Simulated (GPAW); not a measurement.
# Optical spectrum of CdTe, level by level, part 2 of 2

How far do the settings move the optical read-outs of CdTe? The cell comes from an older database entry, whose edges can differ from later determinations, mostly by under a per cent.

GPAW 26.7.0; DFT, LDA, plane-wave PAW (GPAW data sets), scalar-relativistic, RPA, optical limit.

So far, electronic dielectric constant ε∞, mean over x, y and z (by symmetry where fewer were run): step 4 (dielectric function, RPA) 9.56.

The database entry behind the starting cell differs from later determinations by our own check (an axis about 1.1 % short against later determinations), so it need not match the best structure at ambient conditions.

### 7. One more variant

In this try the input is made faulty on purpose, to show what that does.

File df.py:

```python
from gpaw.response.df import DielectricFunction

df = DielectricFunction('full.gpw', frequencies={'type': 'nonlinear', 'domega0': 0.03, 'omega2': 8},
                        ecut=50,
                        eta=0.15,
                        nbands=42,
                        txt='df.txt')
for direction in ['w']:
    df.get_dielectric_function(xc='RPA', direction=direction, filename=f'df_{direction}.csv')
```

Started as:

```sh
OMP_NUM_THREADS=1 python df.py
```

Numbers of over 12 decimals in the logs are rounded to 6 here.

What it wrote:

```text
Using integrator: PointIntegrator
NonLinearFrequencyDescriptor(from 0.000 to 44.848 eV, 451 points)
Nonperiodic BCs:  [False False False]
Using integrator: PointIntegrator
NonLinearFrequencyDescriptor(from 0.000 to 44.848 eV, 451 points)
Nonperiodic BCs:  [False False False]

Calculating chi0 body with:
    Ground state adapter containing:
    Number of spins: 1
    Number of kpoints: 1728
    Number of irreducible kpoints: 72
    Number of completely occupied states: 9
    Number of partially occupied states: 9

    Linear response parametrization:
    q_c: [0.0, 0.0, 0.0]
    Number of frequency points: 451
    Planewave cutoff: 50.0
    Number of bands: 42
    Number of planewaves: 59
    Broadening (eta): 0.15

Integrating chi0 body.

Symmetries of q_c:
    Direct symmetries (Uq -> q): 24
    Indirect symmetries (TUq -> q): 24
In total 48 allowed symmetries.

72 groups of equivalent kpoints. 95.833333% reduction.

Integral kind: spectral function

Calculating chi0 optical extensions with:
    Ground state adapter containing:
    Number of spins: 1
    Number of kpoints: 1728
    Number of irreducible kpoints: 72
    Number of completely occupied states: 9
    Number of partially occupied states: 9

    Linear response parametrization:
    Number of frequency points: 451
    Planewave cutoff: 50.0
    Number of bands: 42
    Number of planewaves: 59
    Broadening (eta): 0.15
Integrating chi0 head and wings.

Symmetries of q_c:
    Direct symmetries (Uq -> q): 24
    Indirect symmetries (TUq -> q): 24
In total 48 allowed symmetries.

72 groups of equivalent kpoints. 95.833333% reduction.

Integral kind: spectral function wings

--- standard output ---
[traceback left out]
KeyError: 'w'
```

It took 15 s on 1 thread of Arm Neoverse V2, shared host; peak memory 0.3 GiB.

The run ended with an error.

The fault put into the input: a direction that is no axis.

The cure is to go back to the base run's input.

### 8. Fewer bands

Transitions reach only as high as the empty bands summed, and the bands left out also lower the static response.

Changes to df.py since step 7:

```diff
@@ -5,5 +5,5 @@
                         eta=0.15,
-                        nbands=42,
+                        nbands=20,
                         txt='df.txt')
-for direction in ['w']:
+for direction in ['x']:
     df.get_dielectric_function(xc='RPA', direction=direction, filename=f'df_{direction}.csv')
```

Started as:

```sh
OMP_NUM_THREADS=1 python df.py
```

What it wrote:

```text
Using integrator: PointIntegrator
NonLinearFrequencyDescriptor(from 0.000 to 27.644 eV, 380 points)
Nonperiodic BCs:  [False False False]
Using integrator: PointIntegrator
NonLinearFrequencyDescriptor(from 0.000 to 27.644 eV, 380 points)
Nonperiodic BCs:  [False False False]

Calculating chi0 body with:
    Ground state adapter containing:
    Number of spins: 1
    Number of kpoints: 1728
    Number of irreducible kpoints: 72
    Number of completely occupied states: 9
    Number of partially occupied states: 9

    Linear response parametrization:
    q_c: [0.0, 0.0, 0.0]
[...]
Calculating chi0 optical extensions with:
    Ground state adapter containing:
    Number of spins: 1
    Number of kpoints: 1728
    Number of irreducible kpoints: 72
    Number of completely occupied states: 9
    Number of partially occupied states: 9

    Linear response parametrization:
    Number of frequency points: 380
    Planewave cutoff: 50.0
    Number of bands: 20
    Number of planewaves: 59
    Broadening (eta): 0.15
Integrating chi0 head and wings.

Symmetries of q_c:
    Direct symmetries (Uq -> q): 24
    Indirect symmetries (TUq -> q): 24
In total 48 allowed symmetries.

72 groups of equivalent kpoints. 95.833333% reduction.

Integral kind: spectral function wings
```

Elapsed: 8.2 s, on 1 thread; peak memory 0.28 GiB.

Numbers from this step:

| Property | Result |
| --- | --- |
| electronic dielectric constant ε∞, mean over x, y and z (by symmetry where fewer were run) | 9.475 |

The runs together. Table of Im ε by photon energy; read off at these points:

```tsv
photon energy (eV)	base run	fewer bands
0.0	0	0
0.6	2.65	2.65
1.0	1.01	1.01
2.0	3.22	3.20
3.0	8.18	8.10
4.0	6.55	6.42
4.4	13.1	12.8
5.0	8.84	8.76
6.0	7.01	6.89
7.0	3.69	3.71
8.0	2.02	2.08
9.0	1.46	1.52
10.0	1.01	1.07
11.0	0.942	0.988
12.0	0.705	-
13.0	0.665	-
14.0	0.630	-
15.0	0.486	-
16.0	0.504	-
17.0	0.360	-
18.0	0.360	-
19.0	0.379	-
20.0	0.365	-
21.0	0.310	-
22.0	0.299	-
23.0	0.266	-
24.0	0.249	-
25.0	0.252	-
26.0	0.222	-
27.0	0.229	-
28.0	0.220	-
29.0	0.182	-
```

ε∞ goes from 9.56 to 9.47, at about the same cost with the bands' step included (this step alone took 8.2 s, against 14 s).

The most distinct maxima of the Im ε (base run) lie at 0.6, 3.0, 4.4 and 6.0 eV, the highest at 4.42 eV. 

### 9. Runs side by side

Missteps, static runs and runs along another axis are left out of this table.

Times include the step that made the bands; memory is that of the last step alone.

Times are for 1 thread of Arm Neoverse V2, shared host. Results by setting:

```tsv
no.	run	electronic dielectric constant ε∞, mean over x, y and z (by symmetry where fewer were run)	time	memory (GiB)
1	dielectric function, RPA	9.562	2.2 min	0.3
2	bootstrap kernel with scissors of 1 eV	8.050	2.2 min	0.3
3	broadening, 0.5 eV	8.931	2.2 min	0.3
4	fewer bands	9.475	2.1 min	0.28
```

### 10. Summary of results

- electronic dielectric constant ε∞, mean over x, y and z (by symmetry where fewer were run) (RPA): 9.56
- centre of weight of the strongest loss peak in the window, first axis: 14.1 eV

In words: ε∞, missteps apart, moves most in “bootstrap kernel with scissors of 1 eV” (-16 %) and “broadening, 0.5 eV” (-7 %). It changes by under 1 % in “fewer bands”. On the mesh the gap is 0.61 eV and the least direct gap 0.61 eV. Across the runs of step 9 the electronic dielectric constant ε∞, mean over x, y and z (by symmetry where fewer were run) runs from 8.05 (bootstrap kernel with scissors of 1 eV) to 9.56 (dielectric function, RPA). In the base spectrum excitons and phonon-assisted transitions are missing; LDA gaps are as a rule too small, which pulls the onset down and ε∞ up. Long-range and bootstrap kernels model the attraction of electron and hole only roughly. Spin-orbit coupling is left out although heavy atoms are present. The curves end at 30 eV, about where the summed bands run out. In this version of GPAW the matrix elements of the optical limit are incomplete, which can lower ε − 1 by up to a tenth where first-row anions or d states rule, and shift it by more in d metals. In the base run the sum runs over mesh points 0.14 Å⁻¹ apart with no interpolation, so peaks are partly noise of the mesh; over so small a direct gap single mesh points weigh heavily, so ε∞, n and their changes from run to run can be far off. Besides steps told in other documents, this task had 2 runs with a known fault of program or setting; those not told in a step above aren't shown.

[Machine, clock and banner lines and Python warnings are left out of the logs.]

[Logs are printed without paths, hosts, clocks, repeated set-up lines and the standing remarks that a program may print on its own settings, such as how far it seeks lower states.]

[Hosts, paths, dates, database ids (printed as entryN), source tags and the programs' standing remarks are cut or masked in the printed files.]
